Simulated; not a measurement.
## G0W0 on several functionals: SrSnO3 (Pm-3m)

Aim: G0W0 for SrSnO3 (Pm-3m) on several starting functionals, at one mesh, band count and screening cutoff.

Calculated with an electronic-structure code; G0W0 on several functionals, plane waves, PAW.

The database entry behind the starting cell is an old determination (1946), so it need not match the best structure at ambient conditions.

In doubt: masses and optical values from hybrid runs of this build are listed as unsure (steps 3, 4), which bears on the screening that GW takes from such a start.

## (1) The structure

It takes space group Pm-3m (No. 221, cubic). Conventional cell: a = 4.025 Å, b = 4.025 Å, c = 4.025 Å, α = 90.00°, β = 90.00°, γ = 90.00°. Nearest to Sr lie 12 O at 2.85 Å. Nearest to Sn lie 6 O at 2.01 Å. Nearest to O lie 2 Sn at 2.01 Å and 4 Sr at 2.85 Å. Farther neighbours and most contacts between anions are not listed.

The cell and positions come from the Crystallography Open Database and are kept as given unless a step says otherwise. The default PAW set here is soft_2. Its files were made with PBE.

## (2) G0W0 on LDA

Now the one-shot GW correction: screening in the RPA, then the self-energy of the levels asked for.

This step: G0W0 on LDA, plane waves, PAW.

input.yaml

```yaml
crystal:
  lattice:
    - [4.0254, 0.0, 0.0]
    - [0.0, 4.0254, 0.0]
    - [0.0, 0.0, 4.0254]
  atoms:
    - { symbol: Sr, position: [0.5, 0.5, 0.5] }
    - { symbol: Sn, position: [0.0, 0.0, 0.0] }
    - { symbol: O, position: [0.5, 0.0, 0.0] }
    - { symbol: O, position: [0.0, 0.5, 0.0] }
    - { symbol: O, position: [0.0, 0.0, 0.5] }
kpoints:
  mp_grid: { grid: [4, 4, 4] }
hamiltonian:
  xc: lda
scf:
  occupations: { method: fixed }
gw:
  n_empty_bands: 516
  ecut_chi: 230.0
  qp_bands: [v2, c2]
  qp_kpoints: band_edges
  screening: { model: contour_deformation }
```

Started as:

```console
dft run input.yaml --threads 3 --pin off --max-ram 92160MiB --backend cuda --events-out ev --progress --plain --runs-dir out --devices 1 --max-vram 13GiB  # rebuilt from the run's record
```

Numbers of over 12 decimals in the logs are rounded to 6 here.

The log of the run:

```text
GPUs: using 1 of 1 available (devices: 1).
Engine: dft, x86_64-unknown-linux-gnu
Pseudopotentials: kind: paw
Pseudopotential: Sr, paw, valence charge 10, recommended cutoff 420 eV (normal), Sr.paw
Pseudopotential: Sn, paw, valence charge 14, recommended cutoff 420 eV (normal), Sn.paw
Pseudopotential: O, paw, valence charge 6, recommended cutoff 420 eV (normal), O.paw
Functional definition: SPW92
  exchange = slater_x
  correlation = pw_c
device memory: the entry about to start is reckoned to put 0.6 GiB on a device that reports 60.2 GiB free (of which the cap on the GPU budget leaves the run 13.0 GiB)
GPU FFT provider: cuFFT
GPU libraries: cuBLAS 13.8.2, cuFFT 12.4.0, cuSOLVER 12.3.4
Crystal: 5 atoms, lattice volume = 65.227 Å³
Basis set: ecut = 420 eV, 1309 PW (Γ)
Bands: 26, of which v1, the nominal top of the filled ones, is band 21 counted from 1 (20 counted from 0)
Symmetry: 48 space group operations
Space group: Pm-3m (ITA 221), of the structure as read, at distance tolerance 4.0e-5 Å
k-points: 10 of 64
Non-local potential: Sr, projectors of the file, l = 0: 3, l = 1: 2, l = 2: 2
Non-local potential: Sn, projectors of the file, l = 0: 2, l = 1: 2, l = 2: 2, l = 3: 2
Non-local potential: O, projectors of the file, l = 0: 2, l = 1: 2, l = 2: 1
PAW form: soft (Blöchl's): semilocal exchange-correlation on the pseudo side does not see the compensation charge
PAW frozen core: Sr, regenerated for the run's functional, and the local potential with it (the file was generated under x = pbe(κ = 0.804, μ = 0.219515), c = pbe(β = 0.066725))
PAW frozen core: Sn, regenerated for the run's functional, and the local potential with it (the file was generated under x = pbe(κ = 0.804, μ = 0.219515), c = pbe(β = 0.066725))
PAW frozen core: O, regenerated for the run's functional, and the local potential with it (the file was generated under x = pbe(κ = 0.804, μ = 0.219515), c = pbe(β = 0.066725))
PAW one-centre angular grid: Sr, 110 points (default); XC on 64 Gauss nodes
PAW one-centre angular grid: Sn, 590 points (default); XC on 64 Gauss nodes
PAW one-centre angular grid: O, 110 points (default); XC on 64 Gauss nodes
Initial density: superposition of atomic densities (neutral atoms: chi_scale 0, normalization atom), corrected by the library's trained network
Initial wavefunctions: pseudopotential atomic-orbital guess
GPU buffer pool allocated for 19683 grid points (all kernels)
GPU transforms: local potential and band sums: pruned to the plane-wave sphere, on 27×27×27
Functional: x = slater, c = lda
SCF iter   1: F=—  HF=-10993.607200 eV  |F-HF|=—  |Δ(HF+E_count)|=         —  Δρ=1.74e-2  dr2=1.70e-1  ethr=1.77e-3  ⟨swp⟩=5.2  Hψ=1230  notcnv=0  defer=21
preconditioner: auto → Resta (q_TF=auto, 2.535 Å⁻¹)  ε∞=3.7  [insulator: Δε(μ)=1.446 eV  Ē_g=17.664 eV  n_scr=18 (ndim 8)  ℏωp=29.1 eV  f_vac=0.001  ε∞_Penn≈3.7]
SCF iter   2: F=—  HF=-10993.560183 eV  |F-HF|=—  |Δ(HF+E_count)|=   4.70e-2  Δρ=4.75e-3  dr2=4.81e-3  ethr=4.04e-4  ⟨swp⟩=2.1  Hψ=442  notcnv=0  defer=25
SCF iter   3: F=—  HF=-10993.558500 eV  |F-HF|=—  |Δ(HF+E_count)|=   1.68e-3  Δρ=2.07e-3  dr2=1.45e-3  ethr=1.15e-5  ⟨swp⟩=2.3  Hψ=457  notcnv=0  defer=26
SCF iter   4: F=—  HF=-10993.558063 eV  |F-HF|=—  |Δ(HF+E_count)|=   4.37e-4  Δρ=6.27e-4  dr2=1.31e-4  ethr=3.45e-6  ⟨swp⟩=1.7  Hψ=257  notcnv=0  defer=22
SCF iter   5: F=—  HF=-10993.558023 eV  |F-HF|=—  |Δ(HF+E_count)|=   3.97e-5  Δρ=8.54e-5  dr2=3.03e-6  ethr=3.12e-7  ⟨swp⟩=2.8  Hψ=429  notcnv=0  defer=13
SCF iter   6: F=-10993.558023 eV  HF=-10993.558023 eV  |F-HF|=3.90e-8  |Δ(HF+E_count)|=   1.10e-7  Δρ=9.77e-6  dr2=7.56e-8  ethr=2.38e-10  ⟨swp⟩=9.5  Hψ=1297  notcnv=0
SCF 1 converged in 6 iterations: F = -10993.558023 eV  dr2 = 7.56e-8
  greatest PAW one-centre occupation: 0.998 electrons in one spin orbital (limit 2), on the Sn atom at site 1 (counted from 0), in its partial waves of l = 2
device memory: the entry about to start is reckoned to put 0.7 GiB on a device that reports 59.5 GiB free (of which the cap on the GPU budget leaves the run 13.0 GiB)
NSCF: frozen V_eff on 10 k-points, pencils in batches of 32, up to order 104
the band table was solved once the SCF had ended and its energy, with any forces and stress, was formed, with the checks that follow a solve (1255 applications of the Hamiltonian). They found nothing against the state; the energy, forces and stress were not computed again (output.eigenvalues in the input reference)
device memory: the entry about to start is reckoned to put 4.2 GiB on a device that reports 59.5 GiB free (of which the cap on the GPU budget leaves the run 13.0 GiB)
NSCF: frozen V_eff on 10 k-points
G₀W₀ screening: q 1/10
[... further progress lines ...]
SCF converged after 6 iterations
Free energy (F): -10993.558023 eV
Harris-Foulkes:  -10993.558023 eV  (|F-HF|=3.90e-8)
Internal energy: -10993.558023 eV  (E = F + TS)
E sigma→0 (E₀):  -10993.558023 eV
Fermi energy:    9.538639 eV
--- Per-component energies (eV) ---
  E_band       = -93.394444
  E_kinetic    = 963.418029
  E_local      = -2355.368840  (includes V_loc(G=0)·N_el)
  E_nonlocal   = 331.593068
  E_hartree    = 1018.102939
  E_xc         = -767.324588
  E_vxc        = -540.212735  (∫ρ·V_xc dr)
  E_paw        = -7046.556143  (= ΣΔE_a)
  E_vpaw       = -529.046893  (= ΣTr[D̂ρ^β])
  E_aug_tail   = 0.007428  (compensation charges beyond the density's cutoff)
  E_ewald      = -3138.439715
  E_core_change = 1.009798  (= ΣΔE_core)
  E_smearing   = -0.000000  (= −TS)
  E_closure    = -0.000000  (closes the sum)
  Σ components = -10993.558023   (vs F -10993.558023, Δ=0.00e0)
--- Band table (eV; the first three rows and the last of 10) ---
  k-point 0: bands = [... 17 lower, 8.4035, 8.6760, 8.6760, 8.6760, 11.1609, 14.6624, 14.6624, 15.4191, ... 1 higher]
  k-point 1: bands = [... 17 lower, 8.2509, 8.2509, 8.5267, 8.5267, 13.0315, 15.4714, 15.5361, 16.6429, ... 1 higher]
  k-point 2: bands = [... 17 lower, 8.2232, 8.2232, 8.2817, 8.2817, 15.1553, 16.3590, 16.4361, 17.1009, ... 1 higher]
  k-point 9: bands = [... 17 lower, 8.9337, 9.5386, 9.5386, 9.5386, 15.0931, 15.0931, 15.0931, 18.3784, ... 1 higher]
--- G₀W₀: contour deformation, 7 samples at zero and on the imaginary axis and 2 off it, 64 q-points, 516 empty bands' worth ---
  eigenvalues of the whole cell's RPA ε∞ on this k-mesh (on a slab, of 1 + 4πα/V) = 4.2380, 4.2380, 4.2380; static W/v taken at q = 0 is 0.235959
  bands read: the sum over 537 bands ends inside a degenerate multiplet in 4 slots, whose members it reads at an even weight; the widest, k=0: bands 537 to 539 (counted from 1) at 1/3 each
  gw.qp_kpoints: band_edges: 6 of 10 stored k-points solved, in 1 pass; an edge of the gap read off the rows below is read off those points alone
    valence top: of the k-points left out ik 4 came nearest to being solved in a further pass, in band 21 (counted from 1, as in the quasiparticle table): it holds the edge there only if its correction is more favourable than any solved in that band by at least 0.557 eV; those differ by 0.068 eV
    conduction bottom: of the k-points left out ik 1 came nearest to being solved in a further pass, in band 22 (counted from 1, as in the quasiparticle table): it holds the edge there only if its correction is more favourable than any solved in that band by at least 1.871 eV; those differ by 0.424 eV
    ik  band        ε_KS         Σx   Σc(E_QP)       V_xc       Z   E_QP_lin       E_QP  E_QP is
     0    20      8.6760   -25.8473     4.3075   -20.6029  0.7539     7.7248     7.7391  root
     0    21      8.6760   -25.8473     4.3075   -20.6029  0.7539     7.7248     7.7391  root
     0    22     11.1609   -14.6987    -4.0881   -19.7025  0.8234    12.0836    12.0765  root
     0    23     14.6624    -6.2013    -4.5016   -11.7928  0.8389    15.7666    15.7523  root
     5    20      8.9174   -27.7584     3.5632   -23.3890  0.7677     8.1025     8.1113  root
     5    21      9.4628   -26.1751     4.4263   -20.7931  0.7549     8.4928     8.5071  root
     5    22     16.6481   -10.6217    -5.0565   -17.0173  0.8007    18.0166    17.9873  root
     5    23     17.2688    -8.4947    -5.0111   -14.8786  0.8120    18.6725    18.6416  root
     6    20      8.8807   -25.9331     4.2720   -20.7220  0.7556     7.9275     7.9416  root
     6    21      8.9368   -25.7830     4.5538   -20.2246  0.7522     7.9152     7.9321  root
     6    22     14.6401   -13.9873    -4.6199   -19.7470  0.8051    15.7963    15.7798  root
     6    23     16.4060    -7.5824    -4.8116   -13.6394  0.8254    17.6734    17.6513  root
     7    20      8.8073   -25.6733     4.3300   -20.3879  0.7547     7.8369     7.8519  root
     7    21      9.1066   -25.8450     4.4875   -20.3686  0.7536     8.1017     8.1177  root
     7    22     15.8362   -12.6702    -4.8530   -18.7251  0.8012    17.0597    17.0381  root
     7    23     16.4928    -9.0410    -4.7377   -15.0073  0.8191    17.7424    17.7213  root
     8    20      8.9255   -27.7792     3.5661   -23.4081  0.7676     8.1117     8.1205  root
     8    21      9.5003   -26.2663     4.4305   -20.8837  0.7549     8.5340     8.5482  root
     8    22     15.8653    -9.6192    -4.7309   -15.5696  0.8173    17.1050    17.0848  root
     8    23     16.1907    -9.5035    -4.6684   -15.3567  0.8199    17.3944    17.3755  root
     9    20      9.5386   -26.3621     4.4354   -20.9779  0.7549     8.5760     8.5900  root
     9    21      9.5386   -26.3621     4.4354   -20.9779  0.7549     8.5760     8.5900  root
     9    22     15.0931    -8.5201    -4.5878   -14.2287  0.8308    16.2289    16.2139  root
     9    23     15.0931    -8.5201    -4.5878   -14.2287  0.8308    16.2289    16.2139  root
```

The job ended after 16 s (1 × NVIDIA H100 80GB HBM3 (shared by 6 runs) with 3 threads of AMD EPYC 7R13 (Zen 3), shared host; peak memory 1.7 GiB; 21 s of CPU time).

Numbers from this step:

* bands summed: 537
* RPA ε∞ on this mesh (eigenvalues): 4.238, 4.238, 4.238
* plane waves in the screening matrix: 485
* q-points in the mesh: 64
* G0W0 gap on the mesh: 3.487 eV
* k of the valence top: -0.5, -0.5, -0.5
* k of the conduction bottom: 0, 0, 0
* starting gap on the mesh: 1.622 eV
* Z at the valence top: 0.7549
* Z at the conduction bottom: 0.8234
* least direct G0W0 gap on the computed points: 4.337 eV

The gap on the mesh goes from 1.62 eV to 3.49 eV, a correction of +1.86 eV. Between the two edge states, bare exchange in place of the xc potential would open the gap by 10.39 eV, and correlation takes back 8.52 eV.

## (3) G0W0 on HSE06

The same correction from a different start measures what one shot leaves open.

This step: G0W0 on HSE06, plane waves, PAW.

Edit input.yaml of step 2 so:

```diff
@@ -14,3 +14,3 @@
 hamiltonian:
-  xc: lda
+  xc: hse06
 scf:
```

The log of the run:

```text
GPUs: using 1 of 1 available (devices: 1).
[...]
davidson cushion auto → on  (no smearing: the cushion is to keep the highest requested band from converging to the state above it; pin scf.eigensolver.cushion to override)
[...]
GPU FFT provider: cuFFT
GPU libraries: cuBLAS 13.8.2, cuFFT 12.4.0, cuSOLVER 12.3.4
Crystal: 5 atoms, lattice volume = 65.227 Å³
Basis set: ecut = 420 eV, 1309 PW (Γ)
Bands: 26, of which v1, the nominal top of the filled ones, is band 21 counted from 1 (20 counted from 0)
Symmetry: 48 space group operations
[...]
k-points: 10 of 64
[...]
GPU buffer pool allocated for 19683 grid points (all kernels)
[...]
SCF iter   1: F=—  HF=-11273.964312 eV  |F-HF|=—  |Δ(HF+E_count)|=         —  Δρ=1.17e-3  dr2=4.10e-4  ethr=1.77e-3  ⟨swp⟩=9.5  Hψ=1343  notcnv=0
[...]
SCF iter   2: F=-11273.966409 eV  HF=-11273.966223 eV  |F-HF|=1.86e-4  |Δ(HF+E_count)|=   1.91e-3  Δρ=4.87e-4  dr2=4.43e-5  ethr=9.76e-7  ⟨swp⟩=7.2  Hψ=1175  notcnv=0  defer=11
SCF 1 stopped early in 2 iterations: F = -11273.966409 eV  dr2 = 4.43e-5
[...]
GPU FFT provider: cuFFT
GPU libraries: cuBLAS 13.8.2, cuFFT 12.4.0, cuSOLVER 12.3.4
[...]
GPU buffer pool allocated for 19683 grid points (all kernels)
[...]
Free energy (F): -11280.342701 eV
Frozen-core exchange: fock
[...]
Internal energy: -11280.342701 eV  (E = F + TS)
E sigma→0 (E₀):  -11280.342701 eV
Fermi energy:    8.732791 eV
[...]
--- Band table (eV; the first three rows and the last of 10) ---
  k-point 0: bands = [... 17 lower, 7.5133, 7.8932, 7.8932, 7.8932, 12.2573, 15.6928]
  k-point 1: bands = [... 17 lower, 7.3626, 7.3626, 7.7233, 7.7233, 14.1405, 16.5378]
  k-point 2: bands = [... 17 lower, 7.3168, 7.3168, 7.4712, 7.4712, 16.4553, 17.4834]
  k-point 9: bands = [... 17 lower, 8.3460, 8.7328, 8.7328, 8.7328, 16.1613, 16.1613]
  guard bands above this table: 3 of the run's 26 bands. The solve was not asked for them (output.publish_guard_bands: true or output.eigenvalues: true publishes all)
[...]
0    20      7.8932   -26.0049     3.8455   -21.7419  0.7945     7.4743     7.4758  root
     0    21      7.8932   -26.0049     3.8455   -21.7419  0.7945     7.4743     7.4758  root
     0    22     12.2573   -13.7921    -3.9958   -18.2353  0.8549    12.7056    12.7047  root
     0    23     15.6928    -5.9901    -4.0890   -10.5763  0.8682    16.1915    16.1901  root
     3    20      7.5869   -25.4884     3.9485   -21.0682  0.7935     7.1131     7.1152  root
     3    21      8.1850   -26.2707     3.8369   -22.0168  0.7956     7.7666     7.7681  root
     3    22     15.2749   -14.2438    -4.1946   -19.0330  0.8394    15.8713    15.8694  root
     3    23     17.0448    -7.1370    -4.2293   -11.9824  0.8589    17.6633    17.6609  root
[...]
9    20      8.7328   -26.4499     3.9676   -22.0864  0.7945     8.3356     8.3369  root
     9    21      8.7328   -26.4499     3.9676   -22.0864  0.7945     8.3356     8.3369  root
     9    22     16.1613    -8.1439    -4.2098   -12.9251  0.8611    16.7344    16.7326  root
     9    23     16.1613    -8.1439    -4.2098   -12.9251  0.8611    16.7344    16.7326  root
```

The job ended after 42 s (1 × NVIDIA H100 80GB HBM3 (shared by 6 runs) with 3 threads; peak memory 1.8 GiB; 49 s of CPU time).

This step gave:

| Item | Value |
| --- | --- |
| bands summed | 537 |
| RPA ε∞ on this mesh (eigenvalues) | 3.254, 3.254, 3.254 |
| plane waves in the screening matrix | 485 |
| q-points in the mesh | 64 |
| G0W0 gap on the mesh | 4.368 eV |
| k of the valence top | -0.5, -0.5, -0.5 |
| k of the conduction bottom | 0, 0, 0 |
| starting gap on the mesh | 3.525 eV |
| Z at the valence top | 0.7945 |
| Z at the conduction bottom | 0.8549 |
| least direct G0W0 gap on the computed points | 5.229 eV |

Against the run with 4×4×4 mesh, 516 empty bands, screening to 230 eV on LDA, the gap moves by +0.88 eV, while the start moved by +1.90 eV.

## (4) G0W0 on PBE0

This step: G0W0 on PBE0, plane waves, PAW.

Edit input.yaml of step 3 so:

```diff
@@ -14,3 +14,3 @@
 hamiltonian:
-  xc: hse06
+  xc: pbe0
 scf:
```

The log of the run:

```text
GPUs: using 1 of 1 available (devices: 1).
[...]
GPU FFT provider: cuFFT
GPU libraries: cuBLAS 13.8.2, cuFFT 12.4.0, cuSOLVER 12.3.4
Crystal: 5 atoms, lattice volume = 65.227 Å³
Basis set: ecut = 420 eV, 1309 PW (Γ)
Bands: 26, of which v1, the nominal top of the filled ones, is band 21 counted from 1 (20 counted from 0)
Symmetry: 48 space group operations
[...]
k-points: 10 of 64
[...]
3    22     15.6452   -14.2267    -4.1114   -18.6509  0.8476    15.9583    15.9578  root
     3    23     17.4115    -7.1184    -4.1222   -11.5913  0.8665    17.7629    17.7622  root
[...]
9    20      8.3379   -26.4514     3.8298   -22.4883  0.8044     8.2045     8.2046  root
     9    21      8.3379   -26.4514     3.8298   -22.4883  0.8044     8.2045     8.2046  root
     9    22     16.5219    -8.1385    -4.1121   -12.5573  0.8682    16.8290    16.8285  root
     9    23     16.5219    -8.1385    -4.1121   -12.5573  0.8682    16.8290    16.8285  root
[key lines of the parts left out:]
Free energy (F): -11279.694401 eV
Fermi energy:    8.337896 eV
```

The job ended after 36 s (1 × NVIDIA H100 80GB HBM3 (shared by 6 runs) with 3 threads; peak memory 1.8 GiB; 45 s of CPU time).

Numbers from this step:

| Property | Result |
| --- | --- |
| bands summed | 537 |
| RPA ε∞ on this mesh (eigenvalues) | 3.108, 3.108, 3.108 |
| plane waves in the screening matrix | 485 |
| G0W0 gap on the mesh | 4.574 eV |
| k of the valence top | -0.5, -0.5, -0.5 |
| k of the conduction bottom | 0, 0, 0 |
| starting gap on the mesh | 4.257 eV |
| least direct G0W0 gap on the computed points | 5.437 eV |

Against the run with 4×4×4 mesh, 516 empty bands, screening to 230 eV on HSE06, the gap moves by +0.21 eV, while the start moved by +0.73 eV.

## (5) Side by side

All on the 4×4×4 mesh with 516 empty bands and screening to 230 eV. Times are wall times on 1 × NVIDIA H100 80GB HBM3 (shared by 6 runs) with 3 threads of AMD EPYC 7R13 (Zen 3), shared host, good to a factor of about two.

| start | starting gap (eV) | shift (eV) | G0W0 gap (eV) | RPA ε∞ (harmonic mean) | Z (valence, conduction) | time |
| --- | --- | --- | --- | --- | --- | --- |
| LDA | 1.62 | +1.86 | 3.49 | 4.24 | 0.75, 0.82 | 16 s |
| HSE06 | 3.52 | +0.84 | 4.37 | 3.25 | 0.79, 0.85 | 42 s |
| PBE0 | 4.26 | +0.32 | 4.57 | 3.11 | 0.80, 0.86 | 36 s |

How the two edges are built up, in eV (the quasiparticle level is the starting level plus Σx plus Σc less Vxc):

| run | edge | start | Σx | Σc | Vxc | Z | QP |
| --- | --- | --- | --- | --- | --- | --- | --- |
| LDA | valence top | 9.54 | -26.36 | 4.44 | -20.98 | 0.75 | 8.59 |
| LDA | conduction bottom | 11.16 | -14.70 | -4.09 | -19.70 | 0.82 | 12.08 |
| HSE06 | valence top | 8.73 | -26.45 | 3.97 | -22.09 | 0.79 | 8.34 |
| HSE06 | conduction bottom | 12.26 | -13.79 | -4.00 | -18.24 | 0.85 | 12.70 |
| PBE0 | valence top | 8.34 | -26.45 | 3.83 | -22.49 | 0.80 | 8.20 |
| PBE0 | conduction bottom | 12.60 | -13.78 | -3.93 | -17.89 | 0.86 | 12.78 |

For a hybrid start, Vxc holds its share of exact exchange.

## (6) Results

```
G0W0@LDA     : 3.49 eV (start 1.62 eV)
G0W0@HSE06   : 4.37 eV (start 3.52 eV)
G0W0@PBE0    : 4.57 eV (start 4.26 eV)
known limits : not at the basis limit; no spin-orbit coupling; coarse k mesh
```

In words: The starting gaps span 2.63 eV and the G0W0 gaps 1.09 eV. Between LDA and PBE0, 1.09 eV of the 2.63 eV survives, 41 %. PBE0 screens less than LDA (ε∞ 3.11 against 4.24). Of the 1.09 eV by which its G0W0 gap is higher, the correlation part gives +0.77 eV, and exchange with the one-particle terms, which follow the orbitals, +0.32 eV. The smallest correction, +0.32 eV, is on PBE0, the start nearest to reproducing itself. Bands and cutoff are finite, so the gap is not at the basis limit. The miss can reach some tenths of an eV and take either sign; the mesh is an error of its own. The 4×4×4 mesh is coarse for this cell (its supercell is 16 Å along the shortest edge). The RPA ε∞ on it, from the LDA start, is 4.24; such meshes misread the long-range screening, most where the gap is narrow. The program warns that the mesh is coarse for exact exchange, which bears on the hybrid start's gap. This is the ideal cubic cell; many perovskites, halides above all, are cubic only on average, and local tilts or off-centring can widen the gap. The many-body steps are scalar-relativistic: spin-orbit coupling is not in them.

[Paths, hosts, dates, memory and timing lines, banners, echoed tables and standing remarks are left out of the program output.]

[Logs are printed without paths, hosts, clocks, repeated set-up lines and the standing remarks that a program may print on its own settings, such as how far it seeks lower states.]

[Runs of the session that timed out or met a known fault of the program may be left out.]

[Cells called generated may have been cut or substituted from an entry of the Crystallography Open Database or the Materials Project.]

[Hosts, paths, dates, database ids (printed as entryN), source tags and the programs' standing remarks are cut or masked in the printed files.]
